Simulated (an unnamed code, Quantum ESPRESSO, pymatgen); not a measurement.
## How much do settings and programs move the PBEsol cell of Ba2NiWO6?

A determination of Ba2NiWO6 (Kristallografiya 19 386 1974; from the Crystallography Open Database) has the symmetry Fm-3m by its coordinates and, in the standard setting, a = 8.0660 Å; the temperature isn't stated. Of 1 other database entry left by a screen for date, conditions and known doubts (one for each paper, copies merged, outliers from papers on other subjects dropped), 1 agrees within 0.3 % on the edges; its volume differs by -0.1 %. The calculations give a static lattice, without the thermal and zero-point expansion that the measured cell holds, so a cell somewhat smaller than measured can be the better one. Before PBEsol is judged against this, how far do numerical settings and the program move its result?

Program: the unnamed code. Level of theory: plane-wave DFT, scalar-relativistic, without spin-orbit coupling; levels PBEsol, program as each step says. Results are calculated unless marked as measured.

### Step 1. Set-up

The structure is cubic, space group Fm-3m (No. 225). The conventional cell has a = 8.066 Å, b = 8.066 Å, c = 8.066 Å, α = 90.00°, β = 90.00°, γ = 90.00°. Ba has 12 O at 2.86 Å nearest. Nearest to Ni lie 6 O at 2.18 Å. Nearest to W lie 6 O at 1.86 Å. Nearest to O lie 1 W at 1.86 Å and 1 Ni at 2.18 Å and 4 Ba at 2.86 Å. Farther neighbours and most contacts between anions are not listed.

### Step 2. PBEsol, the base run

The work starts with PBEsol at the base settings of this series. The cutoff is 420 eV.

The input, input.yaml:

```yaml
crystal:
  lattice:
    - [0.0, 4.033, 4.033]
    - [4.033, 0.0, 4.033]
    - [4.033, 4.033, 0.0]
  atoms:
    - { symbol: Ba, position: [0.25, 0.25, 0.25] }
    - { symbol: Ba, position: [0.75, 0.75, 0.75] }
    - { symbol: Ni, position: [0.5, 0.5, 0.5], spin: 1.0 }
    - { symbol: W, position: [0.0, 0.0, 0.0] }
    - { symbol: O, position: [0.77, 0.23, 0.23] }
    - { symbol: O, position: [0.23, 0.77, 0.23] }
    - { symbol: O, position: [0.23, 0.77, 0.77] }
    - { symbol: O, position: [0.77, 0.23, 0.77] }
    - { symbol: O, position: [0.23, 0.23, 0.77] }
    - { symbol: O, position: [0.77, 0.77, 0.23] }
magnetization:
  spin_polarized: true
kpoints:
  mp_grid: { grid: [6, 6, 6] }
scf:
  occupations: { method: fermi_dirac, width: 0.05 }
hamiltonian:
  xc: pbesol
  pseudopotentials: { kind: paw, paw: { folder: soft_1 }, xc_functional: pbe }
relax:
  f_tol: 0.01
  max_steps: 60
  cell: { stress_tol: 0.02 }
output:
  forces: true
  stress: true
  write_density: true
  write_potential: true
  elf: true
  volumetric_format: npy
```

The run is started by

```
> dft run input.yaml --threads 4 --pin off --max-ram 16384MiB --backend cpu --events-out ev --progress --plain --runs-dir out
```

Numbers of over 12 decimals in the logs are rounded to 6 here.

The program printed:

```text
Engine: dft, aarch64-unknown-linux-gnu
Pseudopotentials: kind: paw
Pseudopotential: Ba, paw, valence charge 10, recommended cutoff 420 eV (normal), soft_1/Ba.paw
Pseudopotential: Ni, paw, valence charge 18, recommended cutoff 420 eV (normal), soft_1/Ni.paw
Pseudopotential: W, paw, valence charge 14, recommended cutoff 420 eV (normal), soft_1/W.paw
Pseudopotential: O, paw, valence charge 6, recommended cutoff 420 eV (normal), soft_1/O.paw
Functional definition: PBEsol
  exchange = pbesol_x
  correlation = pbesol_c
Crystal: 10 atoms, lattice volume = 131.194 Å³
Basis set: ecut = 420 eV, 2637 PW (Γ), exchange–correlation on 80×80×80 points (8 copies of the dense FFT grid, shifted against one another)
Bands: 55, of which v1, the nominal top of the filled ones, is band 44 counted from 1 (43 counted from 0)
Symmetry: 48 space group operations
Space group: Fm-3m (ITA 225), of the structure as read, at distance tolerance 5.1e-5 Å
Magnetic group: BNS 225.116 (UNI 1618), of the structure as read, at distance tolerance 5.1e-5 Å
k-points: 16 of 216
Non-local potential: Ba, projectors of the file, l = 0: 3, l = 1: 2, l = 2: 2, l = 3: 2
Non-local potential: Ni, projectors of the file, l = 0: 3, l = 1: 2, l = 2: 3, l = 3: 1
Non-local potential: W, projectors of the file, l = 0: 3, l = 1: 2, l = 2: 2, l = 3: 1
Non-local potential: O, projectors of the file, l = 0: 2, l = 1: 2, l = 2: 1
PAW form: soft (Blöchl's): semilocal exchange-correlation on the pseudo side does not see the compensation charge
PAW frozen core: Ba, regenerated for the run's functional, and the local potential with it (the file was generated under x = pbe(κ = 0.804, μ = 0.219515), c = pbe(β = 0.066725))
PAW frozen core: Ni, regenerated for the run's functional, and the local potential with it (the file was generated under x = pbe(κ = 0.804, μ = 0.219515), c = pbe(β = 0.066725))
PAW frozen core: W, regenerated for the run's functional, and the local potential with it (the file was generated under x = pbe(κ = 0.804, μ = 0.219515), c = pbe(β = 0.066725))
PAW frozen core: O, regenerated for the run's functional, and the local potential with it (the file was generated under x = pbe(κ = 0.804, μ = 0.219515), c = pbe(β = 0.066725))
PAW one-centre angular grid: Ba, 194 points (default); XC on 64 Gauss nodes
PAW one-centre angular grid: Ni, 590 points (default); XC on 64 Gauss nodes
PAW one-centre angular grid: W, 590 points (default); XC on 64 Gauss nodes
PAW one-centre angular grid: O, 110 points (default); XC on 64 Gauss nodes
Initial density: superposition of atomic densities (chi_scale 0.1, normalization cell, long waves kept (reshape's long-wave potential 0.01 eV rms))
Starting moments: Σ|m| = 1 μB on 1 of 10 sites
Initial wavefunctions: pseudopotential atomic-orbital guess
Functional: x = pbesol(κ = 0.804, μ = 0.123457), c = pbesol(β = 0.046)
SCF iter   1: F=—  HF=-31166.972848 eV  |F-HF|=—  |Δ(HF+E_count)|=         —  Δρ=8.35e-2 (↑7.42e-2 ↓8.35e-2)  dr2=4.52e1  dr2_m=1.16e-1  M=1.225 μB ∫|m|=1.226 μB  β_m=0.30  ethr=3.10e-3  ⟨swp⟩=11.6  Hψ=8831  notcnv=0  defer=9
Mixer restart at iter 1: flushing history
preconditioner: auto → Kerker (q_TF=auto, 2.553 Å⁻¹)  [metal: Δε(μ)=0.044 eV  Ē_g=12.051 eV  σ=0.050 eV  W_gap=0.21  n_scr=26 (ndim 8)  ℏωp=26.7 eV  f_vac=0.000  D(μ)=5.10/eV (n_scr^D=50)]
spin=Collinear: Kerker preconditioning applied to the charge; magnetization (m = ρ↑ − ρ↓) channel mixes plain (no charge-response kernel on spin).
SCF iter   2: F=—  HF=-31164.212237 eV  |F-HF|=—  |Δ(HF+E_count)|=    2.76e0  Δρ=4.00e-2 (↑4.00e-2 ↓3.87e-2)  dr2=1.50e1  dr2_m=5.05e-1  M=1.708 μB ∫|m|=1.719 μB  β_m=0.38  ethr=3.10e-3  ⟨swp⟩=4.1  Hψ=4162  notcnv=0  defer=120
SCF iter   3: F=—  HF=-31161.821148 eV  |F-HF|=—  |Δ(HF+E_count)|=    2.39e0  Δρ=2.73e-2 (↑2.73e-2 ↓2.31e-2)  dr2=5.16e0  dr2_m=3.12e-1  M=1.897 μB ∫|m|=1.929 μB  β_m=0.50  ethr=3.10e-3  ⟨swp⟩=4.1  Hψ=3885  notcnv=0  defer=112
SCF iter   4: F=—  HF=-31160.831682 eV  |F-HF|=—  |Δ(HF+E_count)|=   9.89e-1  Δρ=1.94e-2 (↑7.73e-3 ↓1.94e-2)  dr2=7.18e-1  dr2_m=6.20e-2  M=2.000 μB ∫|m|=2.100 μB  β_m=0.74  ethr=3.10e-3  ⟨swp⟩=4.2  Hψ=3658  notcnv=0  defer=116
SCF iter   5: F=—  HF=-31160.906865 eV  |F-HF|=—  |Δ(HF+E_count)|=   7.52e-2  Δρ=1.03e-2 (↑7.06e-3 ↓1.03e-2)  dr2=2.35e-1  dr2_m=5.59e-2  M=2.000 μB ∫|m|=2.082 μB  β_m=0.71  ethr=8.16e-4  ⟨swp⟩=3.0  Hψ=3511  notcnv=0  defer=118
SCF iter   6: F=—  HF=-31160.869499 eV  |F-HF|=—  |Δ(HF+E_count)|=         —  Δρ=4.64e-3 (↑1.51e-3 ↓4.64e-3)  dr2=4.45e-2  dr2_m=7.86e-3  M=2.000 μB ∫|m|=2.093 μB  β_m=0.71  ethr=2.67e-4  ⟨swp⟩=3.0  Hψ=2868  notcnv=0  defer=118
Mixer restart at iter 6: flushing history
SCF iter   7: F=—  HF=-31160.867564 eV  |F-HF|=—  |Δ(HF+E_count)|=   1.94e-3  Δρ=3.89e-3 (↑3.53e-3 ↓3.89e-3)  dr2=3.42e-2  dr2_m=4.00e-4  M=2.000 μB ∫|m|=2.089 μB  β_m=0.60  ethr=5.05e-5  ⟨swp⟩=2.4  Hψ=3443  notcnv=0  defer=118
SCF iter   8: F=—  HF=-31160.860725 eV  |F-HF|=—  |Δ(HF+E_count)|=   6.84e-3  Δρ=8.82e-4 (↑6.43e-4 ↓8.82e-4)  dr2=6.19e-3  dr2_m=2.23e-4  M=2.000 μB ∫|m|=2.093 μB  β_m=0.67  ethr=3.88e-5  ⟨swp⟩=2.0  Hψ=3628  notcnv=0  defer=118
[...]
relax step   3: F+E_penalty+E_count = -31161.63323386 eV  Δ(F+E_penalty+E_count) = -2.784e-2 eV  max|allowed force component| = 2.924e-2 eV/Å  Δτ_max = 0.0174 Å  P = +0.999 GPa  Ω = 127.499 Å³  energy of the carried Pulay correction = +9.848e-3 eV  (8 SCF iters, dr2 threshold 1.00e-6 eV, accepted)
relax step   4: F+E_penalty+E_count = -31161.63342176 eV  Δ(F+E_penalty+E_count) = -1.879e-4 eV  max|allowed force component| = 9.397e-3 eV/Å  Δτ_max = 0.0016 Å  P = +0.027 GPa  Ω = 128.267 Å³  energy of the carried Pulay correction = +7.778e-3 eV  (8 SCF iters, dr2 threshold 1.00e-6 eV, accepted)
relax step   5: F+E_penalty+E_count = -31161.63342415 eV  Δ(F+E_penalty+E_count) = -2.388e-6 eV  max|allowed force component| = 5.743e-4 eV/Å  Δτ_max = 0.0002 Å  P = +0.001 GPa  Ω = 128.269 Å³  energy of the carried Pulay correction = +7.773e-3 eV  (8 SCF iters, accepted)
relax step   6: F+E_penalty+E_count = -31161.62593429 eV  Δ(F+E_penalty+E_count) = +7.490e-3 eV  max|allowed force component| = 7.154e-4 eV/Å  Δτ_max = 0.0000 Å  P = -0.081 GPa  Ω = 128.269 Å³  stress off target by 8.14e-2 GPa  SCF on the basis re-selected at this cell (its energy is not comparable with the rows above)  (10 SCF iters)
relax step   7: F+E_penalty+E_count = -31161.62614970 eV  Δ(F+E_penalty+E_count) = -2.154e-4 eV  max|allowed force component| = 9.518e-5 eV/Å  Δτ_max = 0.0002 Å  P = +0.000 GPa  Ω = 128.197 Å³  energy of the carried Pulay correction = +1.968e-4 eV  (7 SCF iters, dr2 threshold 1.66e-8 eV, accepted)
relax step   8: F+E_penalty+E_count = -31161.62614971 eV  Δ(F+E_penalty+E_count) = -6.898e-9 eV  max|allowed force component| = 8.871e-5 eV/Å  Δτ_max = 0.0000 Å  P = -0.001 GPa  Ω = 128.197 Å³  stress off target by 7.75e-4 GPa  SCF on the basis re-selected at this cell (its energy is not comparable with the rows above)  (6 SCF iters)
basis re-selected at this cell: Δ(F+E_penalty+E_count) = -6.898e-9 eV, ΔP = -0.001 GPa vs the last step (what re-selecting the basis moved, of the pressure what is left beyond the Pulay correction that the steps carried, after the strain that the cell walked since its last selection, with what the two solves' SCF thresholds leave and, on support functions, any second-order correction that the steps lacked; it is no m [...]
SCF converged after 6 iterations
Magnetization: 2.0000 μB (45.0000 up, 43.0000 down)
Absolute magnetization: 2.0965 μB (∫|ρ↑−ρ↓|, with the PAW one-centre terms)
Spin contamination: 0.0074 ħ² per cell (⟨S²⟩ above its minimum at these occupations)
Per-site moments (μB) at R_I (Å): [(-0.00246864, 1.167709), (-0.00246864, 1.167709), (1.575475, 0.855369), (0.018896, 0.795478), (0.062262, 0.795478), (0.062262, 0.795478), (0.062262, 0.795478), (0.062262, 0.795478), (0.062262, 0.795478), (0.062262, 0.795478)]
Free energy (F): -31161.626150 eV
Harris-Foulkes:  -31161.626150 eV  (|F-HF|=3.64e-12)
Internal energy: -31161.626138 eV  (E = F + TS)
E sigma→0 (E₀):  -31161.626144 eV
Entropy (-TS):   -0.000012 eV (-0.001 meV/atom)
Fermi energy:    12.271378 eV
--- Per-component energies (eV) ---
  E_band       = -514.069462
  E_kinetic    = 2080.993582
  E_local      = -7477.992511  (includes V_loc(G=0)·N_el)
  E_nonlocal   = 371.350514
  E_hartree    = 3394.847547
  E_xc         = -1195.674136
  E_vxc        = -1177.641296  (∫ρ·V_xc dr)
  E_paw        = -21232.630137  (= ΣΔE_a)
  E_vpaw       = -1100.480439  (= ΣTr[D̂ρ^β])
  E_aug_tail   = 0.005563  (compensation charges beyond the density's cutoff)
  E_ewald      = -7103.460309
  E_core_change = 0.933750  (= ΣΔE_core)
  E_smearing   = -0.000012  (= −TS)
  E_closure    = 0.000000  (closes the sum)
  Σ components = -31161.626150   (vs F -31161.626150, Δ=0.00e0)
--- Forces (eV/Å), atoms counted from 1 ---
  atom   1  Ba     0.00000000     0.00000000     0.00000000
  atom   2  Ba    -0.00000000    -0.00000000    -0.00000000
  atom   3  Ni     0.00000000     0.00000000    -0.00000000
  atom   4  W      0.00000000     0.00000000     0.00000000
  atom   5  O      0.00008871     0.00000000     0.00000000
  atom   6  O      0.00000000     0.00008871     0.00000000
  atom   7  O     -0.00008871    -0.00000000    -0.00000000
  atom   8  O     -0.00000000    -0.00008871    -0.00000000
  atom   9  O      0.00000000     0.00000000     0.00008871
  atom  10  O     -0.00000000    -0.00000000    -0.00008871
  max |Σ_I F_I| component: 2.89e-17 eV/Å
--- Stress (GPa, compression-positive) ---
       -0.000775      -0.000000      -0.000000
       -0.000000      -0.000775      -0.000000
       -0.000000      -0.000000      -0.000775
  P = ⅓ Tr σ = -0.0008 GPa (-0.008 kbar)
--- Band table (eV; the first three rows and the last of 32) ---
  k-point 0 ↑: bands = [... 40 lower, 10.3466, 10.3466, 10.6335, 10.6335, 10.6335, 14.2617, 14.2617, 14.2617, ... 7 higher]
  k-point 1 ↑: bands = [... 40 lower, 10.4657, 10.4657, 10.5531, 10.9760, 10.9760, 14.2522, 14.2838, 14.2838, ... 7 higher]
  k-point 2 ↑: bands = [... 40 lower, 10.4249, 10.5483, 10.5483, 11.5287, 11.5287, 14.2245, 14.2819, 14.2819, ... 7 higher]
  k-point 15 ↓: bands = [... 40 lower, 11.2356, 11.6080, 11.7319, 12.9066, 13.1504, 14.1348, 14.5581, 14.8599, ... 7 higher]
--- Relaxed structure (6 steps of the walk, 6 accepted, 2 SCFs on fresh bases) ---
  F+E_penalty+E_count = -31161.62614971 eV   max|allowed force component| = 8.871e-5 eV/Å   (the final SCF, on the basis selected at the relaxed cell)
  cell:  # Å, volume = 128.1971 Å³
    - [0, 4.002052, 4.002052]
    - [4.002052, 0, 4.002052]
    - [4.002052, 4.002052, 0]
  atoms:
    - { symbol: Ba, position: [0.25, 0.25, 0.25] }
    - { symbol: Ba, position: [0.75, 0.75, 0.75] }
    - { symbol: Ni, position: [0.5, 0.5, 0.5] }
    - { symbol: W, position: [9.093265183318174e-19, -1.3105592836267903e-19, -3.8913529498456956e-19] }
    - { symbol: O, position: [0.759070, 0.240930, 0.240930] }
    - { symbol: O, position: [0.240930, 0.759070, 0.240930] }
    - { symbol: O, position: [0.240930, 0.759070, 0.759070] }
    - { symbol: O, position: [0.759070, 0.240930, 0.759070] }
    - { symbol: O, position: [0.240930, 0.240930, 0.759070] }
    - { symbol: O, position: [0.759070, 0.759070, 0.240930] }
```

Run time: 30 s. Hardware: 4 threads of Arm Neoverse V2, shared host; peak memory 0.67 GiB.

The PAW files were generated with PBE; the program regenerates their frozen core and local potential for this functional.

The steps of the relaxation:

```
step  energy less that of the first step (eV)  largest force component (eV/Å)  pressure (GPa)  volume (Å³)
   1                                   0.0000                          3.2576            6.85       131.19
   2                                  -0.7462                          0.4075           -0.74       129.94
   3                                  -0.7740                          0.0292            1.00       127.50
   4                                  -0.7742                          0.0094            0.03       128.27
   5                                  -0.7742                          0.0006            0.00       128.27
  6*                                  -0.7667                          0.0007           -0.08       128.27
   7                                  -0.7669                          0.0001            0.00       128.20
  8*                                  -0.7669                          0.0001            0.00       128.20
```

Relaxation steps marked * repeat the geometry before them on a plane-wave basis chosen anew for their cell, so energy and pressure can jump there.

Forces are held to the 48 operations that the run works with; a distortion that breaks them can't arise in this run.

```
conventional cell, symmetrised  before  after  change
                         a (Å)   8.066  8.004  -0.8 %
                         b (Å)   8.066  8.004  -0.8 %
                         c (Å)   8.066  8.004  -0.8 %
              volume (Å³/atom)   13.12  12.82  -2.3 %
```

The atoms that moved most (Å, as changes of fractional coordinates times the final cell):

```
atom      dx      dy      dz  length
 O10   0.000   0.000  -0.087   0.087
  O6   0.000   0.087   0.000   0.087
  O5   0.087   0.000   0.000   0.087
  O8   0.000  -0.087   0.000   0.087
  O9   0.000   0.000   0.087   0.087
  O7  -0.087   0.000   0.000   0.087
```

Final coordinates:

```xyz
10
Lattice="0.0000 4.0021 4.0021 4.0021 0.0000 4.0021 4.0021 4.0021 0.0000" Properties=species:S:1:pos:R:3 pbc="T T T"
Ba    2.0010    2.0010    2.0010
Ba    6.0031    6.0031    6.0031
Ni    4.0021    4.0021    4.0021
W     0.0000    0.0000    0.0000
O     1.9284    4.0021    4.0021
O     4.0021    1.9284    4.0021
O     6.0757    4.0021    4.0021
O     4.0021    6.0757    4.0021
O     4.0021    4.0021    1.9284
O     4.0021    4.0021    6.0757
```

Conventional cell: a = 8.0041 Å (-0.77 %); volume 12.820 Å³ an atom; total moment 2.00 μB a primitive cell.

PBEsol: volume error -2.3 %. Part of it may come from the ferromagnetic order that the start imposes.

### Step 3. PBEsol, k-mesh 3×3×3

This run takes the base input with another k-mesh, to see whether the cell has converged in Brillouin-zone sampling.

Edit input.yaml of step 2 so:

```diff
@@ -19,3 +19,3 @@
 kpoints:
-  mp_grid: { grid: [6, 6, 6] }
+  mp_grid: { grid: [3, 3, 3] }
 scf:
@@ -32,5 +32 @@
   stress: true
-  write_density: true
-  write_potential: true
-  elf: true
-  volumetric_format: npy
```

The program printed:

```text
[...]
Crystal: 10 atoms, lattice volume = 131.194 Å³
Basis set: ecut = 420 eV, 2637 PW (Γ), exchange–correlation on 80×80×80 points (8 copies of the dense FFT grid, shifted against one another)
Bands: 55, of which v1, the nominal top of the filled ones, is band 44 counted from 1 (43 counted from 0)
Symmetry: 48 space group operations
[...]
- { symbol: Ni, position: [0.500000, 0.500000, 0.500000] }
[...]
- { symbol: O, position: [0.759092, 0.240908, 0.240908] }
    - { symbol: O, position: [0.240908, 0.759092, 0.240908] }
    - { symbol: O, position: [0.240908, 0.759092, 0.759092] }
    - { symbol: O, position: [0.759092, 0.240908, 0.759092] }
    - { symbol: O, position: [0.240908, 0.240908, 0.759092] }
    - { symbol: O, position: [0.759092, 0.759092, 0.240908] }
[key lines of the parts left out:]
SCF converged after 6 iterations
Magnetization: 2.0000 μB (45.0000 up, 43.0000 down)
Free energy (F): -31161.614180 eV
Fermi energy:    12.209298 eV
P = ⅓ Tr σ = -0.0014 GPa (-0.014 kbar)
```

Wall time 9.6 s (4 threads); peak memory 0.51 GiB.

Conventional cell: a = 8.0047 Å (-0.76 %); volume 12.822 Å³ an atom; total moment 2.00 μB a primitive cell.

PBEsol, k-mesh 3×3×3: volume error -2.3 %, against -2.3 % for PBEsol; the edges move by 0.01 % at most.

### Step 4. PBEsol, cutoff 300 eV

This run takes the base input with another plane-wave cutoff. Stress converges more slowly with the basis than energy does, so cells feel a low cutoff first.

Edit input.yaml of step 3 so:

```diff
@@ -19,3 +19,3 @@
 kpoints:
-  mp_grid: { grid: [3, 3, 3] }
+  mp_grid: { grid: [6, 6, 6] }
 scf:
@@ -32 +32,3 @@
   stress: true
+basis:
+  ecutwfc: 300
```

The program printed:

```text
Warning: basis.ecutwfc = 300 eV is below the records' recommended 420 eV, and the density's cutoff is lower with it unless basis.ecutrho_ratio is high enough to keep the records' density cutoff: compare with a run at a higher cutoff
[...]
Crystal: 10 atoms, lattice volume = 131.194 Å³
[...]
- { symbol: W, position: [-6.922441344285062e-19, 0, 3.4175353626882946e-19] }
    - { symbol: O, position: [0.759570, 0.240430, 0.240430] }
    - { symbol: O, position: [0.240430, 0.759570, 0.240430] }
    - { symbol: O, position: [0.240430, 0.759570, 0.759570] }
    - { symbol: O, position: [0.759570, 0.240430, 0.759570] }
    - { symbol: O, position: [0.240430, 0.240430, 0.759570] }
    - { symbol: O, position: [0.759570, 0.759570, 0.240430] }
[key lines of the parts left out:]
SCF converged after 6 iterations
Magnetization: 2.0000 μB (45.0000 up, 43.0000 down)
Free energy (F): -31159.285474 eV
Fermi energy:    12.207888 eV
P = ⅓ Tr σ = -0.0162 GPa (-0.162 kbar)
```

The job ended after 33 s (4 threads; peak memory 0.55 GiB; 2.1 min of CPU time).

Conventional cell: a = 8.0045 Å (-0.76 %); volume 12.822 Å³ an atom; total moment 2.00 μB a primitive cell.

PBEsol, cutoff 300 eV: volume error -2.3 %, against -2.3 % for PBEsol; the edges move by 0.01 % at most.

(Continued in part 2 of 2.)

[Logs are printed without paths, hosts, clocks, repeated set-up lines and the standing remarks that a program may print on its own settings, such as how far it seeks lower states.]

[Hosts, paths, dates, database ids (printed as entryN), source tags and the programs' standing remarks are cut or masked in the printed files.]

[Quantum ESPRESSO's closing line is left out.]

[This study's Quantum ESPRESSO runs used version 7.5.]
